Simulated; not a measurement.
# What goes wrong in a band-gap calculation: Cu2O (Cuprite)

Aim: a reference run on Cu2O (Cuprite), then inputs with one mistake each.

Main program and level: unnamed code; DFT, LDA, plane waves, PAW.

The database entry behind the starting cell differs from later determinations by our own check (0.1 to 0.3 % short, probably kX units), so it need not match the best structure at ambient conditions.

**1. The structure**

It takes space group Pn-3m (No. 224, cubic). Conventional cell: a = 4.260 Å, b = 4.260 Å, c = 4.260 Å, α = 90.00°, β = 90.00°, γ = 90.00°. Nearest to Cu lie 2 O at 1.84 Å. Nearest to O lie 4 Cu at 1.84 Å. Farther neighbours and most contacts between anions are not listed.

The cell and positions come from the Crystallography Open Database and are kept as given unless a step says otherwise. The default PAW set here is soft_2. Its files were made with PBE.

**2. The sound run: LDA bands**

Levels along a band path, at the cheap level, show where the edges lie and whether the meshes to come will hold them.

File input.yaml:

```yaml
crystal:
  lattice:
    - [4.26, 0.0, 0.0]
    - [0.0, 4.26, 0.0]
    - [0.0, 0.0, 4.26]
  atoms:
    - { symbol: Cu, position: [0.25, 0.25, 0.25] }
    - { symbol: Cu, position: [0.25, 0.75, 0.75] }
    - { symbol: Cu, position: [0.75, 0.75, 0.25] }
    - { symbol: Cu, position: [0.75, 0.25, 0.75] }
    - { symbol: O, position: [0.0, 0.0, 0.0] }
    - { symbol: O, position: [0.5, 0.5, 0.5] }
kpoints:
  mp_grid: { grid: [6, 6, 6] }
  band_path:
    path:
      - [[0.0, 0.0, 0.0], [0.0, 0.5, 0.0], [0.5, 0.5, 0.0], [0.0, 0.0, 0.0], [0.5, 0.5, 0.5], [0.0, 0.5, 0.0]]
      - [[0.5, 0.5, 0.5], [0.5, 0.5, 0.0]]
    npoints: 10
hamiltonian:
  xc: lda
scf:
  occupations: { method: fermi_dirac, width: 0.02 }
  n_extra_bands: 6
output:
  eigenvalues: true
  forces: true
  stress: true
  write_density: true
  write_potential: true
  elf: true
  volumetric_format: npy
```

Run with:

```bash
$ dft run input.yaml --threads 3 --pin off --max-ram 92160MiB --backend cuda --events-out ev --progress --plain --runs-dir out --devices 1 --max-vram 13GiB
```

Numbers of over 12 decimals in the logs are rounded to 6 here.

Log:

```text
scf.n_extra_bands = 6 over 44 filled bands (N_el = 88.0): the run solves 50 bands
GPUs: using 1 of 1 available (devices: 1).
Engine: dft, x86_64-unknown-linux-gnu
Pseudopotentials: kind: paw
Pseudopotential: Cu, paw, valence charge 19, recommended cutoff 420 eV (normal), Cu.paw
Pseudopotential: O, paw, valence charge 6, recommended cutoff 420 eV (normal), O.paw
Functional definition: SPW92
  exchange = slater_x
  correlation = pw_c
device memory: the entry about to start is reckoned to put 1.5 GiB on a device that reports 44.3 GiB free (of which the cap on the GPU budget leaves the run 13.0 GiB)
GPU FFT provider: cuFFT
GPU libraries: cuBLAS 13.8.2, cuFFT 12.4.0, cuSOLVER 12.3.4
Crystal: 6 atoms, lattice volume = 77.309 Å³
Basis set: ecut = 420 eV, 1503 PW (Γ)
Bands: 50, of which v1, the nominal top of the filled ones, is band 44 counted from 1 (43 counted from 0)
Symmetry: 48 space group operations
Space group: Pn-3m (ITA 224), of the structure as read, at distance tolerance 4.3e-5 Å
k-points: 20 of 216
Non-local potential: Cu, projectors of the file, l = 0: 3, l = 1: 2, l = 2: 3, l = 3: 1
Non-local potential: O, projectors of the file, l = 0: 2, l = 1: 2, l = 2: 1
PAW form: soft (Blöchl's): semilocal exchange-correlation on the pseudo side does not see the compensation charge
PAW frozen core: Cu, regenerated for the run's functional, and the local potential with it (the file was generated under x = pbe(κ = 0.804, μ = 0.219515), c = pbe(β = 0.066725))
PAW frozen core: O, regenerated for the run's functional, and the local potential with it (the file was generated under x = pbe(κ = 0.804, μ = 0.219515), c = pbe(β = 0.066725))
PAW one-centre angular grid: Cu, 590 points (default); XC on 64 Gauss nodes
PAW one-centre angular grid: O, 110 points (default); XC on 64 Gauss nodes
Initial density: superposition of atomic densities (neutral atoms: chi_scale 0, normalization atom), corrected by the library's trained network
Initial wavefunctions: pseudopotential atomic-orbital guess
GPU buffer pool allocated for 27000 grid points (all kernels)
GPU transforms: local potential and band sums: pruned to the plane-wave sphere, on 30×30×30
Functional: x = slater, c = lda
SCF iter   1: F=—  HF=-27330.534649 eV  |F-HF|=—  |Δ(HF+E_count)|=         —  Δρ=2.36e-2  dr2=2.61e-1  ethr=1.77e-3  ⟨swp⟩=6.2  Hψ=3563  notcnv=0
preconditioner: auto → Resta (q_TF=auto, 2.788 Å⁻¹)  ε∞=15.8  [insulator: Δε(μ)=0.528 eV  Ē_g=8.210 eV  σ=0.020 eV  W_gap=1.00  n_scr=26 (ndim 8)  ℏωp=31.6 eV  f_vac=0.023  D(μ)=0.00/eV (n_scr^D=0)  ε∞_Penn≈15.8]
SCF iter   2: F=—  HF=-27330.493968 eV  |F-HF|=—  |Δ(HF+E_count)|=   4.07e-2  Δρ=1.11e-2  dr2=5.69e-2  ethr=2.96e-4  ⟨swp⟩=2.0  Hψ=1800  notcnv=0  defer=20
SCF iter   3: F=—  HF=-27330.473390 eV  |F-HF|=—  |Δ(HF+E_count)|=   2.06e-2  Δρ=5.20e-3  dr2=1.04e-2  ethr=6.46e-5  ⟨swp⟩=2.5  Hψ=1818  notcnv=0  defer=20
SCF iter   4: F=—  HF=-27330.470960 eV  |F-HF|=—  |Δ(HF+E_count)|=   2.43e-3  Δρ=1.87e-3  dr2=1.42e-3  ethr=1.19e-5  ⟨swp⟩=2.0  Hψ=1284  notcnv=0  defer=20
SCF iter   5: F=—  HF=-27330.471081 eV  |F-HF|=—  |Δ(HF+E_count)|=   1.21e-4  Δρ=3.52e-4  dr2=7.33e-5  ethr=1.61e-6  ⟨swp⟩=2.0  Hψ=1319  notcnv=0  defer=20
SCF iter   6: F=—  HF=-27330.471194 eV  |F-HF|=—  |Δ(HF+E_count)|=   1.13e-4  Δρ=7.12e-5  dr2=2.21e-6  ethr=8.33e-8  ⟨swp⟩=2.0  Hψ=1499  notcnv=0  defer=20
SCF iter   7: F=—  HF=-27330.471193 eV  |F-HF|=—  |Δ(HF+E_count)|=   1.46e-7  Δρ=3.66e-5  dr2=6.37e-7  ethr=2.52e-9  ⟨swp⟩=2.6  Hψ=1571  notcnv=0  defer=20
SCF iter   8: F=-27330.471193 eV  HF=-27330.471194 eV  |F-HF|=1.70e-8  |Δ(HF+E_count)|=   1.66e-8  Δρ=6.25e-6  dr2=3.08e-8  ethr=1.14e-10  ⟨swp⟩=9.9  Hψ=6507  notcnv=0
SCF 1 converged in 8 iterations: F = -27330.471193 eV  dr2 = 3.08e-8
[...]
device memory: the entry about to start is reckoned to put 3.0 GiB on a device that reports 44.9 GiB free (of which the cap on the GPU budget leaves the run 13.0 GiB)
NSCF: frozen V_eff on 62 k-points, pencils in batches of 32, up to order 220
SCF converged after 8 iterations
Free energy (F): -27330.471193 eV
Harris-Foulkes:  -27330.471194 eV  (|F-HF|=1.70e-8)
Internal energy: -27330.471193 eV  (E = F + TS)
E sigma→0 (E₀):  -27330.471193 eV
Entropy (-TS):   -0.000000 eV (-0.000 meV/atom)
Fermi energy:    10.816244 eV
--- Per-component energies (eV) ---
  E_band       = -1853.764829
  E_kinetic    = 1543.419481
  E_local      = -19744.795365  (includes V_loc(G=0)·N_el)
  E_nonlocal   = 1695.185513
  E_hartree    = 8596.752583
  E_xc         = -493.472562
  E_vxc        = -638.331204  (∫ρ·V_xc dr)
  E_paw        = -6679.300034  (= ΣΔE_a)
  E_vpaw       = -1902.770836  (= ΣTr[D̂ρ^β])
  E_aug_tail   = 0.005857  (compensation charges beyond the density's cutoff)
  E_ewald      = -12250.259150
  E_core_change = 1.992483  (= ΣΔE_core)
  E_smearing   = -0.000000  (= −TS)
  E_closure    = 0.000000  (closes the sum)
  Σ components = -27330.471193   (vs F -27330.471193, Δ=0.00e0)
--- Forces (eV/Å), atoms counted from 1 ---
  atom   1  Cu    -0.00000000     0.00000000     0.00000000
  atom   2  Cu     0.00000000     0.00000000    -0.00000000
  atom   3  Cu    -0.00000000     0.00000000    -0.00000000
  atom   4  Cu     0.00000000     0.00000000     0.00000000
  atom   5  O      0.00000000     0.00000000    -0.00000000
  atom   6  O      0.00000000     0.00000000     0.00000000
  max |Σ_I F_I| component: 2.31e-18 eV/Å
--- Stress (GPa, compression-positive) ---
       -8.389515       0.000000       0.000000
        0.000000      -8.389515       0.000000
        0.000000       0.000000      -8.389515
  P = ⅓ Tr σ = -8.3895 GPa (-83.895 kbar)
--- Band table (eV; the first three rows and the last of 20) ---
  k-point 0: bands = [... 40 lower, 8.9855, 10.5353, 10.5353, 10.5353, 11.0729, 11.7402, 11.7402, 18.3829, ... 2 higher]
  k-point 1: bands = [... 40 lower, 8.9620, 9.6684, 10.4653, 10.4653, 11.3144, 12.1801, 12.6628, 17.9379, ... 2 higher]
  k-point 2: bands = [... 40 lower, 9.1396, 9.1396, 10.2767, 10.2767, 11.9687, 13.2630, 13.2742, 16.5200, ... 2 higher]
  k-point 19: bands = [... 40 lower, 9.5190, 9.9691, 9.9691, 9.9691, 12.9546, 12.9546, 12.9546, 15.3790, ... 2 higher]
```

Run time: 8.9 s. Hardware: 1 × NVIDIA H100 80GB HBM3 (shared by 6 runs) with 3 threads of AMD EPYC 7R13 (Zen 3), shared host; peak memory 0.92 GiB.

In the SCF lines HF is the Harris–Foulkes energy and dr2 the Hartree energy of the density residual, in eV; the loop may stop once dr2 is under the threshold and the program's other checks hold. Hψ counts applications of the Hamiltonian.

Numbers from this step:

```
pressure             : -8.390 GPa
filled bands         : 44
gap                  : 0.5376 eV
valence top at       : Γ
conduction bottom at : Γ
least direct gap     : 0.5376 eV
```

The gap is direct, at Γ. The pressure of -8 GPa says that this functional would shrink the cell; it is kept.

**3. Faulty input 1**

Changes to input.yaml since step 2:

```diff
@@ -13,8 +13,3 @@
 kpoints:
-  mp_grid: { grid: [6, 6, 6] }
-  band_path:
-    path:
-      - [[0.0, 0.0, 0.0], [0.0, 0.5, 0.0], [0.5, 0.5, 0.0], [0.0, 0.0, 0.0], [0.5, 0.5, 0.5], [0.0, 0.5, 0.0]]
-      - [[0.5, 0.5, 0.5], [0.5, 0.5, 0.0]]
-    npoints: 10
+  mp_grid: { grid: [1, 1, 1] }
 hamiltonian:
```

Log:

```text
[...]
GPUs: using 1 of 1 available (devices: 1).
[...]
GPU FFT provider: cuFFT
GPU libraries: cuBLAS 13.8.2, cuFFT 12.4.0, cuSOLVER 12.3.4
Crystal: 6 atoms, lattice volume = 77.309 Å³
Basis set: ecut = 420 eV, 1503 PW (Γ)
Bands: 50, of which v1, the nominal top of the filled ones, is band 44 counted from 1 (43 counted from 0)
Symmetry: 48 space group operations
[...]
k-points: 1
[...]
GPU buffer pool allocated for 27000 grid points (all kernels)
[...]
SCF iter   1: F=—  HF=-27326.137395 eV  |F-HF|=—  |Δ(HF+E_count)|=         —  Δρ=2.94e-2  dr2=9.36e-1  ethr=1.77e-3  ⟨swp⟩=7.0  Hψ=156  notcnv=0
[...]
SCF iter  10: F=-27325.861506 eV  HF=-27325.861506 eV  |F-HF|=4.26e-10  |Δ(HF+E_count)|=   8.91e-9  Δρ=1.69e-6  dr2=1.76e-9  ethr=1.14e-10  ⟨swp⟩=8.0  Hψ=327  notcnv=0
SCF 1 converged in 10 iterations: F = -27325.861506 eV  dr2 = 1.76e-9
[...]
SCF converged after 10 iterations
Free energy (F): -27325.861506 eV
[...]
Internal energy: -27325.861504 eV  (E = F + TS)
E sigma→0 (E₀):  -27325.861505 eV
Entropy (-TS):   -0.000002 eV (-0.000 meV/atom)
Fermi energy:    11.278766 eV
[...]
--- Stress (GPa, compression-positive) ---
       10.147183      -0.000000       0.000000
        0.000000      10.147183       0.000000
        0.000000       0.000000      10.147183
  P = ⅓ Tr σ = 10.1472 GPa (101.472 kbar)
--- Band table (eV) ---
  k-point 0: bands = [... 40 lower, 9.3198, 10.9926, 10.9926, 10.9926, 11.5431, 11.6654, 11.6654, 18.8026, ... 2 higher]
```

It took 3.9 s on 1 × NVIDIA H100 80GB HBM3 (shared by 6 runs) with 3 threads; peak memory 0.84 GiB.

It printed:

```
Fermi energy     : 11.28 eV
pressure         : 10.15 GPa
gap              : 0.5505 eV
least direct gap : 0.5505 eV
```

What is the fault?

The run ended normally, though the input holds a fault or crude settings.

The fault: gap read at the zone centre alone. One k point gives a poor density, and only the levels at Γ. The gap by band count reads 0.55 eV against 0.54 eV.

**4. Faulty input 2**

Changes to input.yaml since step 3:

```diff
@@ -13,3 +13,6 @@
 kpoints:
-  mp_grid: { grid: [1, 1, 1] }
+  mp_grid: { grid: [6, 6, 6] }
+  band_path:
+    path: [[0.0, 0.0, 0.0], [0.0, 0.5, 0.0], [0.5, 0.5, 0.0], [0.5, 0.5, 0.5]]
+    npoints: 1
 hamiltonian:
@@ -19,2 +22,3 @@
   n_extra_bands: 6
+  max_iter: 60
 output:
@@ -27 +31,3 @@
   volumetric_format: npy
+basis:
+  ecutwfc: 60
```

Log:

```text
Warning: basis.ecutwfc = 60 eV is below the records' recommended 420 eV, and the density's cutoff is lower with it unless basis.ecutrho_ratio is high enough to keep the records' density cutoff: compare with a run at a higher cutoff
[...]
GPUs: using 1 of 1 available (devices: 1).
[...]
GPU FFT provider: cuFFT
GPU libraries: cuBLAS 13.8.2, cuFFT 12.4.0, cuSOLVER 12.3.4
Crystal: 6 atoms, lattice volume = 77.309 Å³
Basis set: ecut = 60 eV, 81 PW (Γ)
Bands: 50, of which v1, the nominal top of the filled ones, is band 44 counted from 1 (43 counted from 0)
Symmetry: 48 space group operations
[...]
k-points: 20 of 216
[...]
GPU buffer pool allocated for 1728 grid points (all kernels)
GPU transforms: local potential and band sums: the whole-box path, slower on large boxes, on 12×12×12 (no pruned transform is built for box sides of 12 points)
[...]
SCF iter   1: F=—  HF=-24937.986971 eV  |F-HF|=—  |Δ(HF+E_count)|=         —  Δρ=3.39e0  dr2=5.51e3  ethr=1.77e-3  ⟨swp⟩=6.9  Hψ=4903  notcnv=0
[...]
SCF iter   8: F=-19957.706021 eV  HF=-19957.706021 eV  |F-HF|=1.25e-9  |Δ(HF+E_count)|=   1.92e-7  Δρ=1.22e-6  dr2=1.59e-9  ethr=1.14e-10  ⟨swp⟩=16.6  Hψ=9683  notcnv=0
SCF 1 converged in 8 iterations: F = -19957.706021 eV  dr2 = 1.59e-9
[...]
concurrent solve slots: 2 of 3 are kept, ahead of what memory takes: no pass of the eigensolver takes more rounds on 2
[...]
NSCF: frozen V_eff on 4 k-points
SCF converged after 8 iterations
Free energy (F): -19957.706021 eV
[...]
Internal energy: -19957.704596 eV  (E = F + TS)
E sigma→0 (E₀):  -19957.705308 eV
Entropy (-TS):   -0.001425 eV (-0.238 meV/atom)
Fermi energy:    31.668029 eV
[...]
--- Stress (GPa, compression-positive) ---
   -13740.729925      -0.000000      -0.000000
       -0.000000  -13740.729925       0.000000
        0.000000       0.000000  -13740.729925
  P = ⅓ Tr σ = -13740.7299 GPa (-137407.299 kbar)
--- Band table (eV; the first three rows and the last of 20) ---
  k-point 0: bands = [... 40 lower, 27.5230, 29.0323, 29.0323, 29.0323, 29.9451, 29.9451, 36.7493, 38.7213, ... 2 higher]
  k-point 1: bands = [... 40 lower, 27.6390, 28.0736, 29.0578, 29.0578, 30.1268, 31.0332, 36.5113, 39.2677, ... 2 higher]
  k-point 2: bands = [... 40 lower, 27.5362, 27.5362, 27.8818, 29.2738, 30.6683, 36.3635, 36.4260, 39.6727, ... 2 higher]
  k-point 19: bands = [... 40 lower, 24.8671, 27.5115, 27.5115, 27.5115, 35.0266, 35.0266, 35.0266, 35.2683, ... 2 higher]
```

Run time: 6.9 s. Hardware: 1 × NVIDIA H100 80GB HBM3 (shared by 6 runs) with 3 threads; peak memory 0.91 GiB.

It printed:

```
Fermi energy     : 31.67 eV
pressure         : -13741 GPa
gap              : -7.203 eV
least direct gap : 0.6532 eV
```

Q: What is wrong here?

The run ended normally, though the input holds a fault or crude settings.

The fault: cutoff far too low. The basis can't hold the pseudo-orbitals, so levels and energy are far off. The gap by band count reads -7.20 eV (the bands overlap) against 0.54 eV.

**5. Faulty input 3**

Changes to input.yaml since step 4:

```diff
@@ -20,3 +20,3 @@
 scf:
-  occupations: { method: fermi_dirac, width: 0.02 }
+  occupations: { method: fermi_dirac, width: 0.05 }
   n_extra_bands: 6
@@ -27,7 +27,2 @@
   stress: true
-  write_density: true
-  write_potential: true
-  elf: true
-  volumetric_format: npy
-basis:
-  ecutwfc: 60
+total_charge: 2
```

Log:

```text
[...]
GPUs: using 1 of 1 available (devices: 1).
[...]
GPU FFT provider: cuFFT
GPU libraries: cuBLAS 13.8.2, cuFFT 12.4.0, cuSOLVER 12.3.4
Crystal: 6 atoms, lattice volume = 77.309 Å³
Basis set: ecut = 420 eV, 1503 PW (Γ)
Bands: 49, of which v1, the nominal top of the filled ones, is band 43 counted from 1 (42 counted from 0)
Symmetry: 48 space group operations
[...]
k-points: 20 of 216
[...]
GPU buffer pool allocated for 27000 grid points (all kernels)
[...]
SCF iter   1: F=—  HF=-27359.326784 eV  |F-HF|=—  |Δ(HF+E_count)|=         —  Δρ=2.84e-1  dr2=3.77e1  ethr=1.77e-3  ⟨swp⟩=5.5  Hψ=3556  notcnv=0
[...]
SCF iter  10: F=-27350.146149 eV  HF=-27350.146149 eV  |F-HF|=2.56e-9  |Δ(HF+E_count)|=   8.65e-8  Δρ=2.87e-6  dr2=4.09e-9  ethr=1.16e-10  ⟨swp⟩=5.0  Hψ=5302  notcnv=0
SCF 1 converged in 10 iterations: F = -27350.146149 eV  dr2 = 4.09e-9
[...]
SCF converged after 10 iterations
Free energy (F): -27350.146149 eV
[...]
Internal energy: -27350.071227 eV  (E = F + TS)
E sigma→0 (E₀):  -27350.108688 eV
Entropy (-TS):   -0.074922 eV (-12.487 meV/atom)
Fermi energy:    9.338765 eV
[...]
--- Stress (GPa, compression-positive) ---
      -10.171437      -0.000000       0.000000
        0.000000     -10.171437       0.000000
        0.000000       0.000000     -10.171437
  P = ⅓ Tr σ = -10.1714 GPa (-101.714 kbar)
--- Band table (eV; the first three rows and the last of 20) ---
  k-point 0: bands = [... 39 lower, 8.3844, 8.3844, 9.8563, 9.8563, 9.8563, 10.5386, 12.1839, 12.1839, ... 2 higher]
  k-point 1: bands = [... 39 lower, 8.3553, 8.3553, 9.2300, 9.7870, 9.7870, 10.8342, 12.5699, 12.7818, ... 2 higher]
  k-point 2: bands = [... 39 lower, 8.3468, 8.4399, 8.4399, 9.5977, 9.5977, 11.5978, 13.1394, 13.5880, ... 2 higher]
  k-point 19: bands = [... 39 lower, 8.3390, 8.6114, 9.3627, 9.3627, 9.3627, 13.2824, 13.2824, 13.2824, ... 2 higher]
```

Wall time 7.5 s (1 × NVIDIA H100 80GB HBM3 (shared by 6 runs) with 3 threads); peak memory 0.92 GiB.

It printed:

* Fermi energy: 9.339 eV
* pressure: -10.17 GPa
* gap: -0.6811 eV
* least direct gap: 0 eV

**Question.** What is the fault?

The run ended normally, though the input holds a fault or crude settings.

The fault: a charged cell. The added or removed charge fills or empties states, and the cell is no longer the neutral crystal; it is another system. The gap by band count reads -0.68 eV (the bands overlap) against 0.54 eV.

**6. Faulty input 4**

input.yaml, the sections that differ from step 5:

```yaml
kpoints:
  mp_grid: { grid: [3, 3, 3] }
scf:
  occupations: { method: fermi_dirac, width: 0.02 }
  n_extra_bands: 6
# crystal, hamiltonian, output: as in step 5
# total_charge: removed
```

Log:

```text
[...]
GPUs: using 1 of 1 available (devices: 1).
[...]
GPU FFT provider: cuFFT
GPU libraries: cuBLAS 13.8.2, cuFFT 12.4.0, cuSOLVER 12.3.4
Crystal: 6 atoms, lattice volume = 77.309 Å³
Basis set: ecut = 420 eV, 1503 PW (Γ)
Bands: 50, of which v1, the nominal top of the filled ones, is band 44 counted from 1 (43 counted from 0)
Symmetry: 48 space group operations
[...]
k-points: 4 of 27
[...]
GPU buffer pool allocated for 27000 grid points (all kernels)
[...]
SCF iter   1: F=—  HF=-27330.492422 eV  |F-HF|=—  |Δ(HF+E_count)|=         —  Δρ=2.25e-2  dr2=2.29e-1  ethr=1.77e-3  ⟨swp⟩=6.0  Hψ=685  notcnv=0
[...]
SCF iter   8: F=-27330.436077 eV  HF=-27330.436077 eV  |F-HF|=4.18e-9  |Δ(HF+E_count)|=   5.37e-8  Δρ=3.23e-6  dr2=8.39e-9  ethr=1.14e-10  ⟨swp⟩=8.2  Hψ=771  notcnv=0
SCF 1 converged in 8 iterations: F = -27330.436077 eV  dr2 = 8.39e-9
[...]
SCF converged after 8 iterations
Free energy (F): -27330.436077 eV
[...]
Internal energy: -27330.436077 eV  (E = F + TS)
E sigma→0 (E₀):  -27330.436077 eV
Entropy (-TS):   -0.000000 eV (-0.000 meV/atom)
Fermi energy:    10.827380 eV
[...]
--- Stress (GPa, compression-positive) ---
       -8.070369       0.000000       0.000000
        0.000000      -8.070369       0.000000
        0.000000       0.000000      -8.070369
  P = ⅓ Tr σ = -8.0704 GPa (-80.704 kbar)
--- Band table (eV) ---
  k-point 0: bands = [... 40 lower, 8.9913, 10.5476, 10.5476, 10.5476, 11.0852, 11.7387, 11.7387, 18.3905, ... 2 higher]
  k-point 1: bands = [... 40 lower, 9.1517, 9.1517, 10.2891, 10.2891, 11.9815, 13.2625, 13.2850, 16.5194, ... 2 higher]
  k-point 2: bands = [... 40 lower, 9.1997, 9.2407, 9.8900, 10.0890, 12.3998, 12.9301, 14.1077, 14.8884, ... 2 higher]
  k-point 3: bands = [... 40 lower, 9.3303, 9.7777, 9.7777, 9.7827, 12.8890, 13.5643, 13.5643, 14.6034, ... 2 higher]
```

Elapsed: 3.2 s, on 1 × NVIDIA H100 80GB HBM3 (shared by 6 runs) with 3 threads; peak memory 0.92 GiB; 3 s of CPU time.

It printed:

```
Fermi energy     : 10.83 eV
pressure         : -8.070 GPa
gap              : 0.5376 eV
least direct gap : 0.5376 eV
```

**Question.** What is the fault?

The run ended normally, though the input holds a fault or crude settings.

The fault: gap read off a coarse mesh, no band path. The gap is then the least over a few points, which may miss the edges; the density is rough too. The gap by band count reads 0.54 eV against 0.54 eV.

**7. Outcome**

```yaml
sound_run: gap 0.54 eV
gap_read_at_the_zone_centre_alone: converged, gap 0.55 eV
cutoff_far_too_low: converged, gap -7.20 eV
a_charged_cell: converged, gap -0.68 eV
gap_read_off_a_coarse_mesh_no_band_path: converged, gap 0.54 eV
```

In words: 4 of the 4 faulty inputs ran to the end and printed a gap: a normal exit is no proof of a sound input, and warnings, forces and pressure in the log are worth a look. One did no harm to the gap here: gap read at the zone centre alone. One did no harm to the gap here: gap read off a coarse mesh, no band path.

[Paths, hosts, dates, memory and timing lines, banners, echoed tables and standing remarks are left out of the program output.]

[Logs are printed without paths, hosts, clocks, repeated set-up lines and the standing remarks that a program may print on its own settings, such as how far it seeks lower states.]

[Runs of the session that timed out or met a known fault of the program may be left out.]

[Cells called generated may have been cut or substituted from an entry of the Crystallography Open Database or the Materials Project.]

[Hosts, paths, dates, database ids (printed as entryN), source tags and the programs' standing remarks are cut or masked in the printed files.]
